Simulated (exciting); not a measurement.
# N K-edge absorption of PNF2, all-electron BSE, part 3 of 3

Aim: the N K absorption edge of PNF2 with the electron–hole interaction treated explicitly, and what each term of the kernel does.

exciting sodium; X-ray absorption, core-level Bethe-Salpeter equation, exchange and statically screened direct term, Tamm-Dancoff, all-electron LAPW+lo LDA.

So far. Step 5 (Independent particles): Maxima (height): 3.2 eV (0.38), 5.4 eV (0.52), 6.5 eV (0.51), 8.4 eV (0.66) and 10.3 eV (0.39); 3 lower ones aren't listed. The spectrum differs from the singlet run by 91 % r.m.s. Moving the earlier curve by +6.7 eV leaves 40 %. The highest maximum lies at 8.4 eV (0.66), against -1.5 eV (1.00). Step 6 (Exchange alone): Maxima (height): 5.5 eV (0.50), 6.6 eV (0.50), 8.5 eV (0.67), 10.3 eV (0.40) and 13.3 eV (0.36); 3 lower ones aren't listed.

**7. A changed run**

In this try the input is made faulty on purpose, to show what that does.

File input.xml:

```
<input>
  <title>PNF2</title>
  <structure speciespath="." autormt="false" epslat="1.0e-5">
    <crystal>
      <basevect>8.2108600100 -5.0833632743 0.0000000000</basevect>
      <basevect>8.2108600100 5.0833632743 0.0000000000</basevect>
      <basevect>0.0000000000 0.0000000000 9.1840689640</basevect>
    </crystal>
    <species speciesfile="P.xml" rmt="1.549">
      <atom coord="0.8710000000 0.1290000000 0.5000000000"/>
      <atom coord="0.1290000000 0.8710000000 0.0000000000"/>
    </species>
    <species speciesfile="F.xml" rmt="1.123">
      <atom coord="0.8260000000 0.4240000000 0.4320000000"/>
      <atom coord="0.1740000000 0.5760000000 0.9320000000"/>
      <atom coord="0.5760000000 0.1740000000 0.4320000000"/>
      <atom coord="0.4240000000 0.8260000000 0.9320000000"/>
    </species>
    <species speciesfile="N.xml" rmt="1.132">
      <atom coord="0.0850000000 0.9150000000 0.2970000000"/>
      <atom coord="0.9150000000 0.0850000000 0.7970000000"/>
    </species>
  </structure>
  <groundstate do="skip" xctype="LDA_PW" ngridk="3 3 3" rgkmax="6.5" gmaxvr="15" nempty="8" swidth="0.001" maxscl="100" epsengy="1e-5"/>
  <xs xstype="BSE" ngridk="2 2 2" ngridq="2 2 2" vkloff="0 0 0" rgkmax="6.5" nempty="43" gqmax="3" lmaxapwwf="5" lmaxemat="2" broad="0.01654" tevout="true">
    <energywindow intv="13.369 14.986" points="439"/>
    <screening screentype="full" nempty="71"/>
    <BSE xas="true" xasspecies="3" xasatom="1" xasedge="K" bsetype="singlet" nstlxas="1 39"/>
    <qpointset>
      <qpoint>0 0 0</qpoint>
    </qpointset>
    <plan>
      <doonly task="xsgeneigvec"/>
      <doonly task="writepmatxs"/>
      <doonly task="scrgeneigvec"/>
      <doonly task="scrwritepmat"/>
      <doonly task="screen"/>
      <doonly task="scrcoulint"/>
      <doonly task="exccoulint"/>
    </plan>
  </xs>
</input>
```

File input.xml for the last start (plan only):

```
  <plan>
    <doonly task="bse"/>
  </plan>
```

The run is started by

```
$ OMP_NUM_THREADS=1 mpirun -n 4 exciting
$ OMP_NUM_THREADS=4 exciting
```

Numbers of over 12 decimals in the logs are rounded to 6 here.

Output:

```text
| EXCITING SODIUM started for task xsgeneigvec ( 301)                          =
One-shot GS runs for BSE calculations
One-shot GS runs for k+qmt/2 grids
Info(xsgeneigvec): Generating eigenvectors for Q-point      1
Info(xsgeneigvec): Generation of eigenvectors finished
| EXCITING SODIUM started for task writepmatxs ( 320)                          =
Info(writepmatxs): Momentum matrix elements finished
| EXCITING SODIUM started for task scrgeneigvec ( 401)                         =
One-shot GS runs for BSE calculations
One-shot GS runs for k+qmt/2 grids
[...]
Info(setup_bse_block): Setting up RR part of hamiltonian
Info(setup_bse_block): Singlet spin state
Info(bse): Diagonalizing RR Hamiltonian (TDA)
Info(bse): Invoking Lapack routine ZHEEVR
       624 eigen solutions found in the interval:
         i1=       1 i2=     624
Info(bse): Writing excition energies and oscillator strengths to text file.
Info(makespectrum_dist): Making spectrum using formula for coupling with time reversed AR basis.
Info(makespectrum_dist): Using formalism for vanishing momentum transfer.
Info(writederived): Writing quantities derived from the macroscopic dielectric function.
Info(bselauncher): Spectrum finished for iqmt=  1
Info(bselauncher): All done for BSE type singlet
```

The job ended after 9.6 min (4 MPI ranks of Intel Xeon at 2.70GHz, shared host).

Wall time by task: xsgeneigvec 47 s, writepmatxs 11 s, scrgeneigvec 51 s, scrwritepmat 15 s, screen 2.4 min, scrcoulint 80 s, exccoulint 3.6 min, bse 1.6 s.

The input has a fault: a coarse mesh through the zone centre samples only symmetric points. In all it changes the k mesh from 3×3×3 to 2×2×2 and mesh offset from shifted to 0 0 0. Against the singlet run the r.m.s. difference is 19 %. The highest maximum lies at -1.3 eV (1.39), against -1.5 eV (1.00). The first bright state moves from -2.19 to -1.34 eV. The lowest bare transition of this run lies at 0.00 eV, against 0.29. A coarse mesh samples few band energies, and it inflates the long-range part of the attraction. Symmetric points repeat the same band energies.

| E (eV) | first run | this run |
| --- | --- | --- |
| -6.0 | 0.02 | 0.02 |
| -5.0 | 0.03 | 0.03 |
| -4.0 | 0.06 | 0.06 |
| -3.0 | 0.14 | 0.13 |
| -2.0 | 0.63 | 0.44 |
| -1.0 | 0.88 | 1.19 |
| 0.0 | 0.69 | 0.60 |
| 1.0 | 0.57 | 0.50 |
| 2.0 | 0.53 | 0.49 |
| 3.0 | 0.52 | 0.57 |
| 4.0 | 0.41 | 0.45 |
| 5.0 | 0.28 | 0.35 |
| 6.0 | 0.23 | 0.21 |
| 7.0 | 0.24 | 0.17 |
| 8.0 | 0.21 | 0.22 |
| 9.0 | 0.19 | 0.23 |
| 10.0 | 0.19 | 0.19 |
| 11.0 | 0.14 | 0.17 |
| 12.0 | 0.12 | 0.09 |
| 13.0 | 0.12 | 0.11 |
| 14.0 | 0.14 | 0.16 |
| 15.0 | 0.12 | 0.10 |
| 16.0 | 0.11 | 0.09 |
| 17.0 | 0.10 | 0.10 |

**8. From independent particles to the full kernel**

| level | curve passes 0.15 (eV) | highest maximum (eV) | its height |
| --- | --- | --- | --- |
| IP | 1.7 | 8.4 | 0.66 |
| RPA | 1.8 | 8.5 | 0.67 |
| singlet | -2.9 | -1.5 | 1.00 |

| E (eV) | IP | RPA | singlet |
| --- | --- | --- | --- |
| -6.0 | 0.01 | 0.01 | 0.02 |
| -5.0 | 0.01 | 0.01 | 0.03 |
| -4.0 | 0.01 | 0.01 | 0.06 |
| -3.0 | 0.01 | 0.01 | 0.14 |
| -2.0 | 0.01 | 0.01 | 0.63 |
| -1.0 | 0.02 | 0.02 | 0.88 |
| 0.0 | 0.04 | 0.04 | 0.69 |
| 1.0 | 0.11 | 0.10 | 0.57 |
| 2.0 | 0.21 | 0.19 | 0.53 |
| 3.0 | 0.38 | 0.35 | 0.52 |
| 4.0 | 0.36 | 0.34 | 0.41 |
| 5.0 | 0.47 | 0.44 | 0.28 |
| 6.0 | 0.50 | 0.48 | 0.23 |
| 7.0 | 0.50 | 0.49 | 0.24 |
| 8.0 | 0.62 | 0.59 | 0.21 |
| 9.0 | 0.48 | 0.51 | 0.19 |
| 10.0 | 0.37 | 0.38 | 0.19 |
| 11.0 | 0.30 | 0.31 | 0.14 |
| 12.0 | 0.30 | 0.30 | 0.12 |
| 13.0 | 0.34 | 0.35 | 0.12 |
| 14.0 | 0.27 | 0.29 | 0.14 |
| 15.0 | 0.21 | 0.22 | 0.12 |
| 16.0 | 0.25 | 0.26 | 0.11 |
| 17.0 | 0.26 | 0.27 | 0.10 |

**9. Results**

```
absorber and edge   : N K, atom 7
surroundings        : 1 P at 1.46 Å and 1 P at 1.52 Å (bent, 140°, site symmetry m)
first bright state  : -2.19 eV from the Kohn–Sham onset, on this mesh
highest maximum     : -1.5 eV
cost of the BSE run : 34 min on 4 MPI ranks of Intel Xeon at 2.70GHz, shared host; the last task ran on as many threads
```

**Reading.** Is a core exciton bound? Yes on this mesh: the first bright state (over 5 % of the brightest) lies at -2.19 eV from the Kohn–Sham onset and at -2.48 eV from the lowest bare transition of its own mesh; weaker or dark states reach down to -2.59 eV. Exchange alone changes the independent-particle spectrum by 4 % r.m.s. Binding energies aren't converged on 27 k points, and fine structure above the first lines is partly noise of the mesh. The kernel cutoff is low for a compact core orbital, so the effect of exchange is a lower bound. The zero comes from the unshifted 3×3×3 ground-state mesh; it is exact only where the band minimum lies on that mesh. The Kohn–Sham onset, 376 eV, is no photon energy: the scale needs a rigid shift. No quasiparticle correction widens the gap or stretches the bands. Vibrations and energy-dependent lifetimes are left out. The structure is a published determination, not relaxed.

[Banner, clock and machine lines of the logs are left out without a mark of their own.]

[Logs are printed without paths, hosts, clocks, repeated set-up lines and the standing remarks that a program may print on its own settings, such as how far it seeks lower states.]

[Hosts, paths, dates, database ids (printed as entryN), source tags and the programs' standing remarks are cut or masked in the printed files.]
